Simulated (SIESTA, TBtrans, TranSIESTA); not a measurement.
# H2 in line between two Pt chains (relaxed at zero bias, lead layers held): electron transport, part 2 of 5

The experiment to be met: platinum break junctions in hydrogen at 4.2 K show a sharp histogram peak just below 1 G0, assigned to one H2 molecule in the contact (Measurement of the conductance of a hydrogen molecule (2002), arXiv cond-mat/0208407). How does H2 in line between two Pt chains (relaxed at zero bias, lead layers held) carry current as the voltage rises? The current runs along the third cell vector; the first and last atoms are layers of the leads.

SIESTA 5.4.2, TranSIESTA 5.4.2 and TBtrans 5.4.2; PBE, numerical atomic orbitals (DZP), PseudoDojo norm-conserving files converted to PSML; Green functions with half-infinite leads (the session's first sound run).

So far. Step 2 (Relaxing the channel): The path lists 5 of the run's 6 geometries; the energy of the last one is missing from the table. From the first geometry to the last the energy changes by -0.812 eV. Step 3 (One principal layer of the lead): SIESTA lists orbital radii in bohr. The longest on the lead's atoms, 6.39 bohr, is 3.38 Å, so two such orbitals overlap up to 6.77 Å; the nearest atoms of layers two apart are 12.00 Å apart.

### 4. Self-consistent junction, 0 V, case first run

This step: PBE, numerical atomic orbitals (DZP), PseudoDojo norm-conserving files converted to PSML; open system by non-equilibrium Green functions (TranSIESTA 5.4.2).

System of this step: H2 in line between two Pt chains as built, then relaxed. The cell holds 14 atoms: 12 Pt and 2 H. Cell: a = 9.000 Å, b = 9.000 Å, c = 30.156 Å, α = 90.0°, β = 90.0°, γ = 90.0°. Regions: left electrode layer, 4 atoms (4 Pt); scattering region, 6 atoms (4 Pt and 2 H); right electrode layer, 4 atoms (4 Pt). Vacuum lies along a and b. The structure's axis is c.

The scattering region is made self-consistent with the leads attached; the density comes from a contour in the complex plane, and the charge is free to flow in or out.

The input, DEV.fdf:

```
SystemLabel DEV
NumberOfAtoms 14
NumberOfSpecies 2
%block ChemicalSpeciesLabel
  1 78 Pt
  2 1 H
%endblock ChemicalSpeciesLabel
LatticeConstant 1.0 Ang
%block LatticeVectors
  9.000000 0.000000 0.000000
  0.000000 9.000000 0.000000
  0.000000 0.000000 30.155600
%endblock LatticeVectors
AtomicCoordinatesFormat Ang
%block AtomicCoordinatesAndAtomicSpecies
  4.500000 4.500000 1.200000 1
  4.500000 4.500000 3.600000 1
  4.500000 4.500000 6.000000 1
  4.500000 4.500000 8.400000 1
  4.500000 4.500000 10.693269 1
  4.500000 4.500000 13.014258 1
  4.500000 4.500000 14.631070 2
  4.500000 4.500000 15.524540 2
  4.500000 4.500000 17.141349 1
  4.500000 4.500000 19.462319 1
  4.500000 4.500000 21.755600 1
  4.500000 4.500000 24.155600 1
  4.500000 4.500000 26.555600 1
  4.500000 4.500000 28.955600 1
%endblock AtomicCoordinatesAndAtomicSpecies
XC.Functional GGA
XC.Authors PBE
PAO.BasisSize DZP
PAO.EnergyShift 0.01 Ry
PAO.SplitNorm 0.15
Mesh.Cutoff 300 Ry
ElectronicTemperature 300 K
Spin non-polarized
MaxSCFIterations 200
SCF.MustConverge true
SCF.DM.Tolerance 0.002
SCF.H.Tolerance 0.03 eV
TS.SCF.DM.Tolerance 0.0001
TS.SCF.H.Tolerance 2.205e-04 Ry
SCF.Mixer.Method Pulay
SCF.Mixer.Weight 0.1
SCF.Mixer.History 10
WriteMullikenPop 1
%block kgrid.MonkhorstPack
  1 0 0 0.0
  0 1 0 0.0
  0 0 5 0.0
%endblock kgrid.MonkhorstPack
%block TS.Elecs
  Left
  Right
%endblock TS.Elecs
%block TS.Elec.Left
  HS ELEC.TSHS
  DM-init bulk
  chemical-potential Left
  semi-inf-direction -A3
  electrode-position 1
  bulk true
  Eta 0.0001 eV
  Out-of-core true
  tbt.Out-of-core false
%endblock TS.Elec.Left
%block TS.Elec.Right
  HS ELEC.TSHS
  DM-init bulk
  chemical-potential Right
  semi-inf-direction +A3
  electrode-position end -1
  bulk true
  Eta 0.0001 eV
  Out-of-core true
  tbt.Out-of-core false
%endblock TS.Elec.Right
%block TS.ChemPots
  Left
  Right
%endblock TS.ChemPots
%block TS.ChemPot.Left
  mu V/2
  contour.eq
    begin
      C-Left
      T-Left
    end
%endblock TS.ChemPot.Left
%block TS.Contour.C-Left
  part circle
  from -120.0 eV + V/2 to -10 kT + V/2
  points 40
  method g-legendre
%endblock TS.Contour.C-Left
%block TS.Contour.T-Left
  part tail
  from prev to inf
  points 10
  method g-fermi
%endblock TS.Contour.T-Left
%block TS.ChemPot.Right
  mu -V/2
  contour.eq
    begin
      C-Right
      T-Right
    end
%endblock TS.ChemPot.Right
%block TS.Contour.C-Right
  part circle
  from -120.0 eV - V/2 to -10 kT - V/2
  points 40
  method g-legendre
%endblock TS.Contour.C-Right
%block TS.Contour.T-Right
  part tail
  from prev to inf
  points 10
  method g-fermi
%endblock TS.Contour.T-Right
TS.Elecs.Neglect.Principal true
TS.Contours.Eq.Pole 2.5 eV
%block TS.Contours.nEq
  neq
%endblock TS.Contours.nEq
%block TS.Contour.nEq.neq
  part line
  from -|V|/2 - 5 kT to |V|/2 + 5 kT
  delta 0.02 eV
  method mid-rule
%endblock TS.Contour.nEq.neq
SaveElectrostaticPotential true
DM.UseSaveDM true
SolutionMethod transiesta
TS.Voltage 0 eV
TS.SCF.dQ.Converge false
TS.Contours.nEq.Eta 0.005 eV
```

The run is started by

```sh
$ OMP_NUM_THREADS=1 mpirun -n 4 siesta DEV.fdf > main.scf0.out
```

What it wrote:

```text
[set-up: chosen lines alone; mixer, timer, moment and ruler lines and repeats of a warning are left out throughout]
                           *  WELCOME TO SIESTA  *
reinit: Reading from file DEV.fdf
reinit: System Label: DEV
Semicore shell(s) with  8 electrons included in the valence for Pt
# WARNING: This information might be incomplete!
siesta: System type = chain
initatomlists: Number of atoms, orbitals, and projectors:     14   238   394
redata: Spin configuration                          = none
redata: Mesh Cutoff                                 =   300.0000 Ry
redata: Max. number of SCF Iter                     =      200
Total number of electrons:   218.000000
siesta: k-grid: Number of k-points = 3
ts: Voltage                                         =    0.0000 Volts
ts: Electronic temperature                          =  300.000000 K
ts: Solution method                                 =    BTD
ts:           >> Electrodes <<
ts: >> Left
ts:   Semi-infinite direction for electrode         = negative wrt. E3
ts:   Chemical shift                                =    0.000000 eV
ts:   Electronic temperature                        =  300.000000 K
ts:   Bulk H, S in electrode region                 =    T
ts: >> Right
ts:   Semi-infinite direction for electrode         = positive wrt. E3
ts:   Chemical shift                                =    0.000000 eV
ts:   Electronic temperature                        =  300.000000 K
ts:   Bulk H, S in electrode region                 =    T
ts:            >> Residual contour <<
ts:    Number of poles                              =   16
ts:          >> Equilibrium contour <<
 Left principal cell is perfect!
 Right principal cell is perfect!
Attempting to read DM, EDM from TSDE file... Failed...
Attempting to read DM from file... Failed...
transiesta: Initialization run using siesta
InitMesh: MESH = 96 x 96 x 320 = 2949120
InitMesh: Mesh cutoff (required, used) =   300.000   311.219 Ry
[...]
iscf     Eharris(eV)        E_KS(eV)     FreeEng(eV)     dDmax    Ef(eV) dHmax(eV)
   scf:    1   -42393.713201   -42549.750405   -42549.785566  1.848147 -1.608122 20.382255
   scf:    2   -42466.814584   -42544.385389   -42544.530956  0.709905 -2.216778 50.305560
   scf:    3   -42573.611724   -42559.846454   -42559.957216  0.142692 -2.288194 42.450530
   scf:    4   -40554.702222   -41832.242837   -41832.322865  2.409624 -3.964930167.099785
   scf:    5   -42731.648622   -42358.353430   -42358.494185  1.063211 -4.274211101.387473
   scf:    6   -42310.948364   -42358.717250   -42358.825195  1.014615 -4.326703112.474086
   scf:    7   -42377.198221   -42393.046844   -42393.214492  1.014740 -4.376899 97.223646
   scf:    8   -42518.008453   -42607.510493   -42607.576758  1.393907 -5.485345 17.650769
   scf:    9   -42613.529711   -42611.373130   -42611.448346  0.105505 -5.395924 13.091970
   scf:   10   -42615.146976   -42614.386885   -42614.476532  0.095019 -5.245115  4.676357
   scf:   11   -42615.137797   -42614.957287   -42615.046829  0.050369 -5.243586  5.493940
   scf:   12   -42614.213656   -42614.682613   -42614.771777  0.033448 -5.239563  6.737198
   scf:   13   -42615.318005   -42615.022445   -42615.111804  0.015534 -5.231078  5.537710
   scf:   14   -42615.872190   -42615.673441   -42615.763711  0.047489 -5.193467  1.410062
   scf:   15   -42615.222995   -42615.579122   -42615.666702  0.053245 -5.194843  2.432124
   scf:   16   -42615.769829   -42615.706070   -42615.794416  0.031772 -5.194999  1.048384
   scf:   17   -42615.589601   -42615.694077   -42615.781793  0.026862 -5.214772  1.193150
   scf:   18   -42615.717598   -42615.724897   -42615.813885  0.015309 -5.204689  0.162218
   scf:   19   -42615.725631   -42615.725771   -42615.814574  0.003980 -5.204343  0.090384
   scf:   20   -42615.725557   -42615.725717   -42615.814740  0.001405 -5.204312  0.021117
SCF Convergence by DM+H criterion
max |DM_out - DM_in|         :     0.0014049389
max |H_out - H_in|      (eV) :     0.0211167436
SCF cycle converged after 20 iterations
[...]
*  WELCOME TO TRANSIESTA  *
[...]
transiesta: Initializing bulk DM in electrodes.
[...]
transiesta: Charge distribution, target =    218.00000
Total charge                  [Q]  :    218.09953
Device                        [D]  :     73.14761
Left                          [E1] :    71.23929
Left                 / device [C1] :     0.85629
Right                         [E2] :    71.23929
Right                / device [C2] :     0.85635
Other                         [O]  :      0.76071
Excess charge                [dQ]  :  9.95339E-02
ts-q:         D        E1        C1        E2        C2         dQ
ts-q:    73.525    71.239     0.715    71.239     0.716  0.195E+00
[...]
iscf     Eharris(eV)        E_KS(eV)     FreeEng(eV)     dDmax    Ef(eV) dHmax(eV)
ts-scf:    1   -52502.160041   -52496.048152   -52496.048152  0.282385 -5.204312  2.607851
ts-q:    73.712    71.239     0.684    71.239     0.683  0.318E+00
ts-scf:    2   -52490.000756   -52493.157185   -52493.157185  0.042094 -5.204312  2.329840
ts-q:    73.399    71.239     0.679    71.239     0.680 -0.327E-02
ts-scf:    3   -52487.628223   -52490.552735   -52490.552735  0.036467 -5.204312  1.334303
ts-q:    73.593    71.239     0.637    71.239     0.640  0.108E+00
ts-scf:    4   -52483.615794   -52487.180906   -52487.180906  0.049317 -5.204312  1.243959
ts-q:    73.533    71.239     0.633    71.239     0.632  0.369E-01
ts-scf:    5   -52484.866562   -52486.058582   -52486.058582  0.021726 -5.204312  0.351073
ts-q:    73.508    71.239     0.629    71.239     0.629  0.505E-02
ts-scf:    6   -52484.571355   -52485.320339   -52485.320339  0.009734 -5.204312  0.227403
ts-q:    73.498    71.239     0.647    71.239     0.647  0.306E-01
ts-scf:    7   -52486.921575   -52486.121650   -52486.121650  0.022944 -5.204312  0.079050
ts-q:    73.473    71.239     0.645    71.239     0.645  0.279E-02
ts-scf:    8   -52485.365452   -52485.746274   -52485.746274  0.004889 -5.204312  0.150884
ts-q:    73.479    71.239     0.647    71.239     0.647  0.114E-01
ts-scf:    9   -52486.220660   -52485.983018   -52485.983018  0.001439 -5.204312  0.073212
ts-q:    73.489    71.239     0.649    71.239     0.649  0.257E-01
ts-scf:   10   -52486.714222   -52486.348162   -52486.348162  0.002182 -5.204312  0.058587
ts-q:    73.485    71.239     0.649    71.239     0.649  0.219E-01
ts-scf:   11   -52486.280204   -52486.314406   -52486.314406  0.000599 -5.204312  0.020426
ts-q:    73.485    71.239     0.648    71.239     0.648  0.210E-01
ts-scf:   12   -52486.235175   -52486.274843   -52486.274843  0.000226 -5.204312  0.011534
ts-q:    73.484    71.239     0.648    71.239     0.648  0.198E-01
ts-scf:   13   -52486.184432   -52486.229708   -52486.229708  0.000245 -5.204312  0.001660
ts-q:    73.484    71.239     0.648    71.239     0.648  0.198E-01
ts-scf:   14   -52486.227525   -52486.228612   -52486.228612  0.000012 -5.204312  0.000390
SCF Convergence by DM+H criterion
max |DM_out - DM_in|         :     0.0000122552
max |H_out - H_in|      (eV) :     0.0003903455
     Q(TS) - Q(dev)          :     0.0198452302
SCF cycle converged after 14 iterations
[...]
siesta: E_KS(eV) =           -42616.0605
[...]
Max    7.659337    constrained
[...]
Max    7.659337    constrained
[...]
transiesta: Charge distribution, target =    218.00000
Total charge                  [Q]  :    218.01985
Device                        [D]  :     73.48438
Left                          [E1] :    71.23929
Left                 / device [C1] :     0.64809
Right                         [E2] :    71.23929
Right                / device [C2] :     0.64809
Other                         [O]  :      0.76071
Excess charge                [dQ]  :  1.98452E-02
[...]
siesta: Final energy (eV):
siesta:  Band Struct. =   -7392.515288
siesta:       Kinetic =   12253.767613
siesta:       Hartree =   31177.048592
siesta:         Edftu =       0.000000
siesta:       Eso     =       0.000000
siesta:    Ext. field =       0.000000
siesta:         Exch. =   -7303.755843
siesta:         Corr. =    -455.535284
siesta:     Bulk bias =       0.000000
siesta:   Exch.-corr. =   -7759.291127
siesta:  Ion-electron =  -76441.669778
siesta:       Ion-ion =   -1845.915838
siesta:       Ekinion =       0.000000
siesta: D3 dispersion =       0.000000
siesta:         Total =  -42616.060538
ts:         E-dN  =       0.000000
ts:     Band Stru =   -2490.767854
ts:       Kinetic =    4114.078719
ts:      Ion-elec =  -78172.148958
ts:         Total =  -52486.228612
siesta:         Fermi =      -5.204312
siesta: Atomic forces (eV/Ang):
siesta:      1    0.000000    0.000000   -0.001641
siesta:      2   -0.000000   -0.000000   -0.015990
siesta:      3    0.000000   -0.000000    0.746030
siesta:      4   -0.000000   -0.000000    5.240368
siesta:      5   -0.000000   -0.000000   -7.659149
siesta:      6    0.000000    0.000000   -0.258414
siesta:      7    0.000000   -0.000000    0.118649
siesta:      8   -0.000000    0.000000   -0.118708
siesta:      9   -0.000000    0.000000    0.258097
siesta:     10    0.000000   -0.000000    7.659337
siesta:     11    0.000000   -0.000000   -5.240168
siesta:     12   -0.000000   -0.000000   -0.746010
siesta:     13    0.000000   -0.000000    0.015975
siesta:     14   -0.000000   -0.000000    0.001628
siesta: ----------------------------------------
siesta:    Tot    0.000000   -0.000000    0.000005
[...]
WARNING: BASIS_ENTHALPY and BASIS_HARRIS_ENTHALPY files are deprecated. They will be removed in future releases.
[...]
Mulliken Atomic Populations:
Atom #   charge [q] valence [e]  Species
     1     0.000000   18.000000  Pt
     2     0.000000   18.000000  Pt
     3    -0.004343   18.004343  Pt
     4     0.060656   17.939344  Pt
     5    -0.021823   18.021823  Pt
     6     0.119310   17.880690  Pt
     7    -0.163731    1.163731  H
     8    -0.163731    1.163731  H
     9     0.119317   17.880683  Pt
    10    -0.021811   18.021811  Pt
    11     0.060653   17.939347  Pt
    12    -0.004342   18.004342  Pt
    13    -0.000000   18.000000  Pt
    14    -0.000000   18.000000  Pt
--------------------
 Total    -0.019845
[...]
dhscf: Vacuum level (max, mean) =    0.192023    0.081271 eV
[...]
Job completed
Job completed
```

It took 21 s on 4 MPI ranks of Arm Neoverse V2, shared host; peak memory 1 GiB.

This step gave:

```
orbitals                         : 238
excess charge of the open region : 0.0198 e
```

The open region is not held to a fixed charge; it ends 0.020 electron over neutrality, which is small.

(Continued in part 3 of 5.)

[Logs are printed without paths, hosts, clocks, repeated set-up lines and the standing remarks that a program may print on its own settings, such as how far it seeks lower states.]

[Hosts, paths, dates, database ids (printed as entryN), source tags and the programs' standing remarks are cut or masked in the printed files.]

[The hand estimate by Mott's formula is printed only where it lies within 25 % of the full integral.]
